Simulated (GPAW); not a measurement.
# Second-order optical response of InP

Aim: the second-order susceptibility of InP, which has no centre of inversion. The cell comes from an older database entry, whose edges can differ from later determinations, mostly by under a per cent.

Main program and level: GPAW 26.7.0; DFT, revPBE, plane-wave PAW (GPAW data sets), scalar-relativistic, independent-particle second-harmonic generation.

The database entry behind the starting cell differs from later determinations by our own check (0.1 to 0.3 % short, probably kX units), so it need not match the best structure at ambient conditions.

## (1) The starting structure

The structure is cubic, space group F-43m (No. 216). The conventional cell has a = 5.861 Å, b = 5.861 Å, c = 5.861 Å, α = 90.00°, β = 90.00°, γ = 90.00°. Nearest to In lie 4 P at 2.54 Å. Nearest to P lie 4 In at 2.54 Å. Farther neighbours are not listed.

## (2) Ground state

The self-consistent density comes first; it also tells whether there is a gap, which decides the occupations and the need for a Drude term.

This step: DFT, revPBE, plane-wave PAW (GPAW data sets), scalar-relativistic, ground state (GPAW 26.7.0).

File gs.py:

```python
from ase import Atoms
from ase.dft.bandgap import bandgap
from gpaw import GPAW, PW, FermiDirac

atoms = Atoms(['In', 'P'],
              cell=[[0.000000000000, 2.930500000000, 2.930500000000],
                    [2.930500000000, 0.000000000000, 2.930500000000],
                    [2.930500000000, 2.930500000000, 0.000000000000]],
              scaled_positions=[[0.000000000000, 0.000000000000, 0.000000000000],
                                [0.750000000000, 0.750000000000, 0.750000000000]],
              pbc=[True, True, True])
atoms.calc = GPAW(mode=PW(400), xc='revPBE', kpts={'size': (7, 7, 7), 'gamma': True},
                  occupations=FermiDirac(0.05), maxiter=150, txt='gs.txt')
print('energy (eV)', atoms.get_potential_energy())
print('Fermi level (eV)', atoms.calc.get_fermi_level())
print('valence electrons', atoms.calc.get_number_of_electrons())
print('gap (eV)', bandgap(atoms.calc, output=None)[0])
print('direct gap (eV)', bandgap(atoms.calc, direct=True, output=None)[0])
atoms.calc.write('gs.gpw')
```

Launch:

```console
> OMP_NUM_THREADS=1 python gs.py
```

Numbers of over 12 decimals in the logs are rounded to 6 here.

Output:

```text
__  _  _
 | _ |_)|_||  |
 |__||  | ||/\| - 26.7.0

Versions:
  Python: 3.12.14
  ASE:    3.29.0
  Numpy:  2.5.5
  Scipy:  1.18.1
  Libxc:  7.0.0

Input parameters:
  mode=PW(ecut=400.0),
  kpts=MonkhorstPack(size=(7, 7, 7), gamma=True),
  maxiter=150,
  occupations=Occupations(name='fermi-dirac', width=0.05, fixmagmom=False),
  xc=XC(name='revPBE')

Diagonalizing LCAO Hamiltonian
Converting LCAO to pw mode

[...]
|          1 |        -9.108 |     2.000 |
|          2 |        -9.108 |     2.000 |
[...]
|         11 |         9.096 |     0.000 |
|         12 |         9.096 |     0.000 |

Gap: 0.802 eV
Transition (v -> c):
  (s=0, k=0, n=8, [0.00, 0.00, 0.00]) -> (s=0, k=0, n=9, [0.00, 0.00, 0.00])
No difference between direct/indirect transitions

--- standard output ---
energy (eV) -7.875373
Fermi level (eV) 5.424944
valence electrons 18.0
gap (eV) 0.802332
direct gap (eV) 0.802332
[key lines of the parts left out:]
Converged in 9 steps
Free energy:      -7.875374
dipole moment: (-16.868443, -16.868443, -16.868443)  # |e|*Ang
```

Elapsed: 4.3 s, on 1 thread of Intel Xeon Platinum 8488C (Sapphire Rapids), shared host; peak memory 0.13 GiB.

This step gave:

| Item | Value |
| --- | --- |
| energy | -7.875 eV |
| Fermi energy | 5.425 eV |
| gap on the k-mesh | 0.8023 eV |
| direct gap on the mesh | 0.8023 eV |
| electrons | 18 |

There is a gap, 0.80 eV on this mesh (points off the mesh can give less).

## (3) Momentum matrix elements

First the matrix elements, on the mesh without point-group folding.

This step: DFT, revPBE, plane-wave PAW (GPAW data sets), scalar-relativistic, bands at fixed density, momentum matrix elements (GPAW 26.7.0).

File nlo.py:

```python
from ase.dft.bandgap import bandgap
from gpaw import GPAW, FermiDirac
from gpaw.nlopt.matrixel import make_nlodata

calc = GPAW('gs.gpw').fixed_density(kpts={'size': (10, 10, 10), 'gamma': False}, nbands=25, convergence={'bands': 19},
                                    occupations=FermiDirac(0.001), symmetry={'point_group': False, 'time_reversal': True}, txt='nlo.txt')
print('gap (eV)', bandgap(calc, output=None)[0])
print('direct gap (eV)', bandgap(calc, direct=True, output=None)[0])
print('top band over the Fermi level (eV)', min(calc.get_eigenvalues(kpt=k)[18] for k in range(len(calc.get_ibz_k_points()))) - calc.get_fermi_level())
calc.write('nlo.gpw', mode='all')
make_nlodata('nlo.gpw', ni=0, nf=19).write('mml.npz')
```

Launch:

```console
> OMP_NUM_THREADS=1 python nlo.py
```

Output:

```text
Diagonalizing LCAO Hamiltonian
Converting LCAO to pw mode
convergence criteria:
- Maximum integral of absolute [eigenst]ate change: 4e-08 eV^2 / valence electron
maximum number of iterations: 150

SCF iterations
|iter     |      energy | eigst |  dens |
|iter:   1||             | +2.34 |       |
|iter:   2||             | +0.54 |       |
|iter:   3||             | -1.28 |       |
|iter:   4||             | -2.96 |       |
|iter:   5||             | -4.50 |       |
|iter:   6||             | -5.92 |       |
|iter:   7||             | -7.34 |       |
[...]
Python: 3.12.14
  ASE:    3.29.0
  Numpy:  2.5.5
  Scipy:  1.18.1
  Libxc:  7.0.0

Input parameters:
  mode=PW(ecut=400.0),
  convergence={'bands': 19},
  gpts=array([20, 20, 20]),
  kpts=MonkhorstPack(size=(10, 10, 10), gamma=False),
  maxiter=150,
  nbands=25,
  occupations=Occupations(name='fermi-dirac', width=0.001, fixmagmom=False),
  parallel={},
  symmetry=Symmetry(point_group=False),
  xc=XC(name='revPBE')

--- standard output ---
gap (eV) 1.168645
direct gap (eV) 1.168645
top band over the Fermi level (eV) 11.124094
At least 0.02 GB of memory is required on master.
Calculating momentum matrix elements for spin channel 0.
9.894252s |----------------------------------------| Time: 4.573s
```

The job ended after 94 s (1 thread; peak memory 0.47 GiB).

Numbers from this step:

```
direct gap on the mesh : 1.169 eV
```

## (4) Second-harmonic generation

The second-order response, which needs sums over three bands.

This step: DFT, revPBE, plane-wave PAW (GPAW data sets), scalar-relativistic, independent-particle second-harmonic generation (GPAW 26.7.0).

File shg.py:

```python
import numpy as np
from gpaw.mpi import world
from gpaw.nlopt.basic import NLOData
from gpaw.nlopt.shg import get_shg

nlodata = NLOData.load('mml.npz', comm=world)
w = np.linspace(0.05, 6, 121)
for pol in ['xyz']:
    x = get_shg(nlodata, freqs=w, eta=0.05, pol=pol, eshift=1.0, gauge='lg', out_name=f'shg_{pol}.npy')
    np.savetxt(f'shg_{pol}.txt', np.c_[w, x[1].real * 1e12, x[1].imag * 1e12], fmt='%.5g', header='eV, Re and Im chi(2) in pm/V')
```

Launch:

```console
> OMP_NUM_THREADS=1 python shg.py
```

Output:

```text

--- standard output ---
Calculating SHG spectrum (in 1 cores).
Calculation in the lg gauge for element xyz.
At least 49.58 MB of memory is required.
32.654762s |----------------------------------------| Time: 16.447s
```

It took 17 s on 1 thread; peak memory 0.1 GiB.

Read-outs, printed or worked out from the files:

| Property | Result |
| --- | --- |
| largest chi(2) component at low energy | 110.1 pm/V |
| largest chi(2) at a resonance | 600.6 pm/V |

Table of |χ(2)(−2ω;ω,ω)|, xyz by pump photon energy:

pump photon energy (eV), |χ(2)(−2ω;ω,ω)|, xyz (pm/V) and a bar:
```
      0.2        112 #####
      0.4        120 ######
      0.6        137 #######
      0.8        172 #########
      1.0        296 ##################
      1.2        122 ######
      1.4        339 #####################
      1.6        208 ############
      1.8        384 ########################
      2.0        362 ######################
      2.2        143 #######
      2.4        319 ###################
      2.6        373 #######################
      2.8        235 ##############
      3.0        460 #############################
      3.2        474 ##############################
      3.4        296 ##################
      3.6        184 ##########
      3.8         95 ####
      4.0        128 ######
      4.2        145 #######
      4.4        108 #####
      4.6        165 #########
      4.8        164 #########
      5.0         99 ####
      5.2        172 #########
      5.4         37 
      5.6         95 ####
      5.8         51 #
      6.0         69 ##
```

## (5) Outcome

| Property | Result |
| --- | --- |
| largest chi(2) component at low energy (second-harmonic generation, xyz, scissors 1 eV) | 110 pm/V |

The largest component at low energy is 110 pm/V with a scissors shift of 1 eV; the highest resonance of the components run reaches 601 pm/V on the program's fine grid, a height that hangs on mesh and broadening. Heights and fine structure depend on the k-mesh and the broadening typed. These are independent-particle sums without local fields or excitons; the scissors shift is typed, and χ(2) falls as the gap grows. Besides steps told in other documents, this task had 2 runs with a known fault of program or setting; those not told in a step above aren't shown.

[Machine, clock and banner lines and Python warnings are left out of the logs.]

[Logs are printed without paths, hosts, clocks, repeated set-up lines and the standing remarks that a program may print on its own settings, such as how far it seeks lower states.]

[Hosts, paths, dates, database ids (printed as entryN), source tags and the programs' standing remarks are cut or masked in the printed files.]
